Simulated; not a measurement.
## NbB2 (P6/mmm): phonon-mediated transition temperature

Aim: the phonon-mediated transition temperature of NbB2 (P6/mmm) at ambient pressure, over a range of μ*. The cell shown first is the database's, unrelaxed.

Program: an electronic-structure code. Level of theory: DFT PBEsol, scalar-relativistic, plane waves, PAW, in the first sound run; inputs show where later runs differ. Results are calculated unless marked as measured.

The database entry behind the starting cell differs from later determinations by our own check (an axis about 1.2 % long against later determinations), so it need not match the best structure at ambient conditions.

## (1) The structure

The structure is hexagonal, space group P6/mmm (No. 191). Conventional cell: a = 3.086 Å, b = 3.086 Å, c = 3.306 Å, α = 90.00°, β = 90.00°, γ = 120.00°. Nearest to Nb lie 12 B at 2.43 Å. B has 3 B at 1.78 Å and 6 Nb at 2.43 Å nearest. Farther neighbours are not listed.

## (2) Coupling and resistivity: the database cell, unrelaxed

The run that gives the couplings also evaluates McMillan's and Allen and Dynes's formulas and, where asked, the Eliashberg equations, over a range of μ*.

Contents of input.yaml:

```yaml
crystal:
  lattice:
    - [3.086, 0.0, 0.0]
    - [-1.543, 2.6725543961, 0.0]
    - [0.0, 0.0, 3.306]
  atoms:
    - { symbol: Nb, position: [0.0, 0.0, 0.0] }
    - { symbol: B, position: [0.3333333333, 0.6666666667, 0.5] }
    - { symbol: B, position: [0.6666666667, 0.3333333333, 0.5] }
kpoints:
  mp_grid: { grid: [9, 9, 6] }
hamiltonian:
  xc: pbesol
scf:
  occupations: { method: methfessel_paxton, width: 0.2 }
output:
  eigenvalues: true
phonons:
  method: dfpt
  qmesh: [3, 3, 2]
  temperatures: { t_max: 1000, t_step: 50 }
  qpath:
    path:
      - [[0.0, 0.0, 0.0], [0.5, 0.0, 0.0], [0.33333333, 0.33333333, 0.0], [0.0, 0.0, 0.0], [0.0, 0.0, 0.5], [0.5, 0.0, 0.5], [0.33333333, 0.33333333, 0.5], [0.0, 0.0, 0.5]]
      - [[0.5, 0.0, 0.5], [0.5, 0.0, 0.0]]
      - [[0.33333333, 0.33333333, 0.5], [0.33333333, 0.33333333, 0.0]]
    npoints: 10
  electrical_resistivity:
    mesh: [12, 12, 12]
    temperatures: [20.0, 50.0, 80.0, 100.0, 150.0, 200.0, 273.0, 300.0, 400.0, 500.0, 600.0, 800.0]
  superconductivity: { mesh: [12, 12, 12], eliashberg_equations: false }
```

Started as:

```
> dft run input.yaml --threads 8 --pin off --max-ram 16384MiB --backend cpu --events-out ev --progress --plain --runs-dir out
```

Numbers of over 12 decimals in the logs are rounded to 6 here.

What it wrote:

```text
Engine: dft, aarch64-unknown-linux-gnu
Pseudopotentials: kind: paw
Pseudopotential: Nb, paw, valence charge 13, recommended cutoff 420 eV (normal), Nb.paw
Pseudopotential: B, paw, valence charge 3, recommended cutoff 420 eV (normal), B.paw
Functional definition: PBEsol
  exchange = pbesol_x
  correlation = pbesol_c
Crystal: 3 atoms, lattice volume = 27.266 Å³
Basis set: ecut = 420 eV, 551 PW (Γ), exchange–correlation on 48×48×48 points (8 copies of the dense FFT grid, shifted against one another)
Bands: 14, of which v1, the nominal top of the filled ones, is band 10 counted from 1 (9 counted from 0)
Symmetry: 24 space group operations
k-points: 48 of 486
Non-local potential: Nb, projectors of the file, l = 0: 3, l = 1: 2, l = 2: 2, l = 3: 1
Non-local potential: B, projectors of the file, l = 0: 2, l = 1: 2, l = 2: 1
PAW form: soft (Blöchl's): semilocal exchange-correlation on the pseudo side does not see the compensation charge
PAW frozen core: Nb, regenerated for the run's functional, and the local potential with it (the file was generated under x = pbe(κ = 0.804, μ = 0.219515), c = pbe(β = 0.066725))
PAW frozen core: B, regenerated for the run's functional, and the local potential with it (the file was generated under x = pbe(κ = 0.804, μ = 0.219515), c = pbe(β = 0.066725))
PAW one-centre angular grid: Nb, 590 points (default); XC on 64 Gauss nodes
PAW one-centre angular grid: B, 110 points (default); XC on 64 Gauss nodes
Initial density: superposition of atomic densities (neutral atoms: chi_scale 0, normalization atom), corrected by the library's trained network
Initial wavefunctions: pseudopotential atomic-orbital guess
Functional: x = pbesol(κ = 0.804, μ = 0.123457), c = pbesol(β = 0.046)
SCF iter   1: F=—  HF=-4803.131780 eV  |F-HF|=—  |Δ(HF+E_count)|=         —  Δρ=5.24e-3  dr2=1.15e-2  ethr=1.77e-3  ⟨swp⟩=5.2  Hψ=3388  notcnv=0
preconditioner: auto → none  [metal: Δε(μ)=0.058 eV  Ē_g=9.445 eV  σ=0.200 eV  W_gap=0.23  n_scr=8 (ndim 8)  ℏωp=23.6 eV  f_vac=0.000  D(μ)=1.69/eV (n_scr^D=20)  sad-step TF]
SCF iter   2: F=—  HF=-4803.130309 eV  |F-HF|=—  |Δ(HF+E_count)|=   1.47e-3  S|Δr|=    0.00e0  Δρ=3.77e-3  dr2=6.74e-3  ethr=6.03e-5  ⟨swp⟩=1.0  Hψ=1056  notcnv=0
SCF iter   3: F=—  HF=-4803.128606 eV  |F-HF|=—  |Δ(HF+E_count)|=   1.70e-3  S|Δr|=    0.00e0  Δρ=8.91e-4  dr2=1.12e-4  ethr=3.55e-5  ⟨swp⟩=2.0  Hψ=886  notcnv=0
SCF iter   4: F=—  HF=-4803.128562 eV  |F-HF|=—  |Δ(HF+E_count)|=   4.44e-5  S|Δr|=    0.00e0  Δρ=2.29e-4  dr2=4.73e-6  ethr=5.91e-7  ⟨swp⟩=2.0  Hψ=1112  notcnv=0
SCF iter   5: F=—  HF=-4803.128562 eV  |F-HF|=—  |Δ(HF+E_count)|=   7.49e-7  S|Δr|=    0.00e0  Δρ=3.30e-5  dr2=2.12e-7  ethr=2.49e-8  ⟨swp⟩=2.8  Hψ=1072  notcnv=0
SCF iter   6: F=—  HF=-4803.128563 eV  |F-HF|=—  |Δ(HF+E_count)|=   6.27e-7  S|Δr|=    0.00e0  Δρ=1.06e-5  dr2=1.59e-8  ethr=1.12e-9  ⟨swp⟩=2.2  Hψ=1055  notcnv=0
SCF iter   7: F=—  HF=-4803.128563 eV  |F-HF|=—  |Δ(HF+E_count)|=   7.14e-9  S|Δr|=    0.00e0  Δρ=1.01e-6  dr2=8.39e-11  ethr=8.38e-11  ⟨swp⟩=2.0  Hψ=1116  notcnv=0
SCF iter   8: F=-4803.128563 eV  HF=-4803.128563 eV  |F-HF|=9.09e-13  |Δ(HF+E_count)|=  1.46e-11  S|Δr|=    0.00e0  Δρ=6.17e-8  dr2=2.91e-13  ethr=1.00e-12  ⟨swp⟩=5.9  Hψ=2710  notcnv=0
SCF 1 converged in 8 iterations: F = -4803.128563 eV  dr2 = 2.91e-13
  greatest PAW one-centre occupation: 0.998 electrons in one spin orbital (limit 2), on the Nb atom at site 0 (counted from 0), in its partial waves of l = 0
phonons: the bands overlap, so this run is a metal and interpolates without the dipole-dipole term. If the crystal is really an insulator or semiconductor, its LO-TO splitting is missing
NSCF: frozen V_eff on 48 k-points
NSCF: frozen V_eff on 100 k-points
DFPT response loops at q = (0, 0, 0) (fractional): preconditioner auto → Kerker (q_TF=auto, 2.569 Å⁻¹) (partly filled bands, converged f_vac=0.000); β = 1.00, the filter's whole step (`scf.mixing.beta` (0.50) is not read by the response loops under this deck's `scf.mixing.preconditioner`; to damp them name `kerker` or `kerker_dos`, under which they read `scf.mixing.beta`, and type it under 1.00, their step now; both keys bind the ground state too); Broyden in place of MSR1
NSCF: frozen V_eff on 200 k-points
DFPT response loops at q = (0, 0, -0.5) (fractional): mixed as the last ones told, above
NSCF: frozen V_eff on 360 k-points
DFPT response loops at q = (0, 0.333333, 0) (fractional): mixed as the last ones told, above
NSCF: frozen V_eff on 360 k-points
DFPT response loops at q = (0, 0.333333, -0.5) (fractional): mixed as the last ones told, above
NSCF: frozen V_eff on 360 k-points
DFPT response loops at q = (0.333333, 0.333333, 0) (fractional): mixed as the last ones told, above
NSCF: frozen V_eff on 360 k-points
DFPT response loops at q = (0.333333, 0.333333, -0.5) (fractional): mixed as the last ones told, above
SCF iter   1: F=—  HF=-4803.131780 eV  |F-HF|=—  |Δ(HF+E_count)|=         —  Δρ=5.24e-3  dr2=1.15e-2  ethr=1.77e-3  ⟨swp⟩=5.2  Hψ=3388  notcnv=0
SCF iter   2: F=—  HF=-4803.130309 eV  |F-HF|=—  |Δ(HF+E_count)|=   1.47e-3  S|Δr|=    0.00e0  Δρ=3.77e-3  dr2=6.74e-3  ethr=6.03e-5  ⟨swp⟩=1.0  Hψ=1056  notcnv=0
SCF iter   3: F=—  HF=-4803.128606 eV  |F-HF|=—  |Δ(HF+E_count)|=   1.70e-3  S|Δr|=    0.00e0  Δρ=8.91e-4  dr2=1.12e-4  ethr=3.55e-5  ⟨swp⟩=2.0  Hψ=886  notcnv=0
SCF iter   4: F=—  HF=-4803.128562 eV  |F-HF|=—  |Δ(HF+E_count)|=   4.44e-5  S|Δr|=    0.00e0  Δρ=2.29e-4  dr2=4.73e-6  ethr=5.91e-7  ⟨swp⟩=2.0  Hψ=1112  notcnv=0
SCF iter   5: F=—  HF=-4803.128562 eV  |F-HF|=—  |Δ(HF+E_count)|=   7.49e-7  S|Δr|=    0.00e0  Δρ=3.30e-5  dr2=2.12e-7  ethr=2.49e-8  ⟨swp⟩=2.8  Hψ=1072  notcnv=0
SCF iter   6: F=—  HF=-4803.128563 eV  |F-HF|=—  |Δ(HF+E_count)|=   6.27e-7  S|Δr|=    0.00e0  Δρ=1.06e-5  dr2=1.59e-8  ethr=1.12e-9  ⟨swp⟩=2.2  Hψ=1055  notcnv=0
SCF iter   7: F=—  HF=-4803.128563 eV  |F-HF|=—  |Δ(HF+E_count)|=   7.14e-9  S|Δr|=    0.00e0  Δρ=1.01e-6  dr2=8.39e-11  ethr=8.38e-11  ⟨swp⟩=2.0  Hψ=1116  notcnv=0
SCF iter   8: F=-4803.128563 eV  HF=-4803.128563 eV  |F-HF|=1.82e-12  |Δ(HF+E_count)|=  1.82e-11  S|Δr|=    0.00e0  Δρ=6.13e-8  dr2=2.78e-13  ethr=1.00e-12  ⟨swp⟩=3.0  Hψ=1508  notcnv=0
SCF 2 converged in 8 iterations: F = -4803.128563 eV  dr2 = 2.78e-13
NSCF: frozen V_eff on 133 k-points
SCF converged after 8 iterations
Stability not checked: this state was not tested for a lower state beside it, because cold or Methfessel-Paxton smearing, or corrected tetrahedra, fill the levels in a way that the test cannot read (fill_not_monotonic; see scf.lower_state_search)
Free energy (F): -4803.128563 eV
Harris-Foulkes:  -4803.128563 eV  (|F-HF|=9.09e-13)
[...]
500.00      2.4503e1              no      2.6260e1      2.6260e1      2.0988e1        2.5896e1          2.5134e1
    600.00      3.0008e1              no      3.2169e1      3.2169e1      2.5687e1        3.1671e1          3.0766e1
    800.00      4.0704e1              no      4.3639e1      4.3639e1      3.4833e1        4.3054e1          4.1714e1
  mean free path at 20 K (of a tensor a third of its trace): 55080 nm by what each carries, 24768 by the Fermi surface alone
  Hall coefficient in a weak field at 20 K (a third of the trace): -2.587e-10 m³/C (how far it moves between the two finest meshes is not known); by each state's relaxation time: -3.704e-10 m³/C; by a constant relaxation time: -1.103e-10 m³/C
  mean free path at 50 K (of a tensor a third of its trace): 312 nm by what each carries, 222 by the Fermi surface alone
  Hall coefficient in a weak field at 50 K (a third of the trace): -1.420e-10 m³/C (how far it moves between the two finest meshes is not known); by each state's relaxation time: -1.473e-10 m³/C; by a constant relaxation time: -1.100e-10 m³/C
  mean free path at 80 K (of a tensor a third of its trace): 66.9 nm by what each carries, 52.8 by the Fermi surface alone
  Hall coefficient in a weak field at 80 K (a third of the trace): -1.168e-10 m³/C (how far it moves between the two finest meshes is not known); by each state's relaxation time: -1.168e-10 m³/C; by a constant relaxation time: -1.098e-10 m³/C
  mean free path at 100 K (of a tensor a third of its trace): 38.6 nm by what each carries, 31.7 by the Fermi surface alone
  Hall coefficient in a weak field at 100 K (a third of the trace): -1.099e-10 m³/C (how far it moves between the two finest meshes is not known); by each state's relaxation time: -1.090e-10 m³/C; by a constant relaxation time: -1.097e-10 m³/C
  mean free path at 150 K (of a tensor a third of its trace): 17.5 nm by what each carries, 15.0 by the Fermi surface alone
  Hall coefficient in a weak field at 150 K (a third of the trace): -1.026e-10 m³/C (how far it moves between the two finest meshes is not known); by each state's relaxation time: -1.009e-10 m³/C; by a constant relaxation time: -1.095e-10 m³/C
  mean free path at 200 K (of a tensor a third of its trace): 10.9 nm by what each carries, 9.51 by the Fermi surface alone
  Hall coefficient in a weak field at 200 K (a third of the trace): -9.946e-11 m³/C (how far it moves between the two finest meshes is not known); by each state's relaxation time: -9.757e-11 m³/C; by a constant relaxation time: -1.095e-10 m³/C
  mean free path at 273 K (of a tensor a third of its trace): 6.87 nm by what each carries, 6.10 by the Fermi surface alone
  Hall coefficient in a weak field at 273 K (a third of the trace): -9.692e-11 m³/C (how far it moves between the two finest meshes is not known); by each state's relaxation time: -9.506e-11 m³/C; by a constant relaxation time: -1.096e-10 m³/C
  mean free path at 300 K (of a tensor a third of its trace): 6.03 nm by what each carries, 5.38 by the Fermi surface alone
  Hall coefficient in a weak field at 300 K (a third of the trace): -9.634e-11 m³/C (how far it moves between the two finest meshes is not known); by each state's relaxation time: -9.452e-11 m³/C; by a constant relaxation time: -1.097e-10 m³/C
  mean free path at 400 K (of a tensor a third of its trace): 4.16 nm by what each carries, 3.74 by the Fermi surface alone
  Hall coefficient in a weak field at 400 K (a third of the trace): -9.535e-11 m³/C (how far it moves between the two finest meshes is not known); by each state's relaxation time: -9.361e-11 m³/C; by a constant relaxation time: -1.102e-10 m³/C
  mean free path at 500 K (of a tensor a third of its trace): 3.19 nm by what each carries, 2.88 by the Fermi surface alone
  Hall coefficient in a weak field at 500 K (a third of the trace): -9.542e-11 m³/C (how far it moves between the two finest meshes is not known); by each state's relaxation time: -9.374e-11 m³/C; by a constant relaxation time: -1.108e-10 m³/C
  mean free path at 600 K (of a tensor a third of its trace): 2.60 nm by what each carries, 2.36 by the Fermi surface alone
  Hall coefficient in a weak field at 600 K (a third of the trace): -9.605e-11 m³/C (how far it moves between the two finest meshes is not known); by each state's relaxation time: -9.440e-11 m³/C; by a constant relaxation time: -1.114e-10 m³/C
  mean free path at 800 K (of a tensor a third of its trace): 1.92 nm by what each carries, 1.74 by the Fermi surface alone
  Hall coefficient in a weak field at 800 K (a third of the trace): -9.821e-11 m³/C (how far it moves between the two finest meshes is not known); by each state's relaxation time: -9.654e-11 m³/C; by a constant relaxation time: -1.125e-10 m³/C
  the resistivity times a path that all electrons share, by the Fermi surface of the deck's mesh alone (a third of the trace): 7.096e-16 Ω·m²
  not converged in the mesh (λ; λ_tr; the resistivity at 20 K by 54.37 %; the resistivity at 50 K by 80.99 %; the resistivity at 80 K by 83.01 %; the resistivity at 100 K by 82.60 %; the resistivity at 150 K by 80.73 %; the resistivity at 200 K by 78.95 %; the resistivity at 273 K by 77.10 %; the resistivity at 300 K by 76.60 %; the resistivity at 400 K by 75.29 %; the resistivity at 500 K by 74.47 %; the resistivity [...]
  vibrations of 18 cells: unjudged by the run; compare a larger repeat
  the changes of the potential over all sites missed a rigid shift's by 0.00 % (the site terms' by 0.05 %)
  between the force constants' wavevectors the phonons are obtained by Fourier interpolation alone: along a vector of fewer than three repeats the shortest translation of the supercell is 6.612 Å, and under 7.500 Å the phonon self-energy is left out by default: enlarge phonons.supercell (under dfpt, phonons.qmesh)
--- Superconductivity: potentials and phonons of a 3×3×2 supercell ---
  pairing by harmonic phonons, in the closed forms alone; spin fluctuations are left out, and so is spin–orbit coupling
           mesh         λ    ħω_log (meV)  μ* declared at (meV)
       12×12×12    0.8537          25.120               40.213
          6×6×6    1.0330          23.186               38.119
          3×3×3    1.2189          22.891               33.438
  λ by the species' shares of the modes' patterns: Nb 0.6394, B 0.2143
  transition temperature on the deck's mesh (K), isotropic and anisotropic, restricted to the Fermi surface (FSR) and over the full bandwidth (FBW), and the last with the density of states resolved in a narrower window:
        μ*   McMillan   Allen–Dynes      iso. FSR      iso. FBW    aniso. FSR    aniso. FBW  narrow window
      0.08     17.403        18.565             -             -             -             -              -
      0.10     15.512        16.442             -             -             -             -              -
      0.12     13.681        14.424             -             -             -             -              -
      0.13     12.793        13.454             -             -             -             -              -
      0.14     11.923        12.512             -             -             -             -              -
      0.16     10.248        10.712             -             -             -             -              -
      0.20      7.196         7.474             -             -             -             -              -
  not judged without the Eliashberg equations: between neighbouring meshes, the two finest first, λ moves by 21.01 % and 18.00 %
  vibrations of 18 cells: unjudged by the run; compare a larger repeat
  the changes of the potential over all sites missed a rigid shift's by 0.00 % (the site terms' by 0.05 %)
  between the force constants' wavevectors the phonons are obtained by Fourier interpolation alone: along a vector of fewer than three repeats the shortest translation of the supercell is 6.612 Å, and under 7.500 Å the phonon self-energy is left out by default: enlarge phonons.supercell (under dfpt, phonons.qmesh)
[key lines of the parts left out:]
Fermi energy:    18.633502 eV
```

Run time: 40 s. Hardware: 8 threads of Arm Neoverse V2, shared host; peak memory 0.72 GiB; 4.4 min of CPU time.

Numbers from this step:

| Property | Result |
| --- | --- |
| volume per atom | 9.089 Å³ |
| metallic on mesh | yes |
| gap on the k-mesh | 0 eV |
| zero point energy | 0.2604 eV/cell |
| share of imaginary modes in the plain interpolation between solved wavevectors | 0 |
| highest frequency, solved or plainly interpolated | 831.7 cm⁻¹ |
| Debye temperature (second moment) | 965 K |
| resistivity at 300 K | 13.14 μΩ cm, mean of the axes |
| coupling constant λ | 0.8537 |
| density of states at the Fermi level | 0.4909 states/eV a spin and cell |
| log mean phonon energy ħω_log | 25.12 meV |
| transport coupling constant λ_tr | 0.7933, 0.7933, 0.8687 (xx, yy, zz) |
| Drude plasma energy | 7.39, 7.39, 8.551 eV (xx, yy, zz) |
| resistivity times mean free path | 7.779, 7.779, 5.731 × 10⁻¹⁶ Ω m² (xx, yy, zz) |
| second-moment phonon energy ħω₂ | 40.21 meV |

Transition temperatures:

| μ* | McMillan Tc (K) | Allen–Dynes Tc (K) |
| --- | --- | --- |
| 0.08 | 17.4 | 18.6 |
| 0.1 | 15.5 | 16.4 |
| 0.12 | 13.7 | 14.4 |
| 0.13 | 12.8 | 13.5 |
| 0.14 | 11.9 | 12.5 |
| 0.16 | 10.2 | 10.7 |
| 0.2 | 7.2 | 7.47 |

(Part 1 of 2 ends here.)

[Logs are printed without paths, hosts, clocks, repeated set-up lines and the standing remarks that a program may print on its own settings, such as how far it seeks lower states.]

[Hosts, paths, dates, database ids (printed as entryN), source tags and the programs' standing remarks are cut or masked in the printed files.]
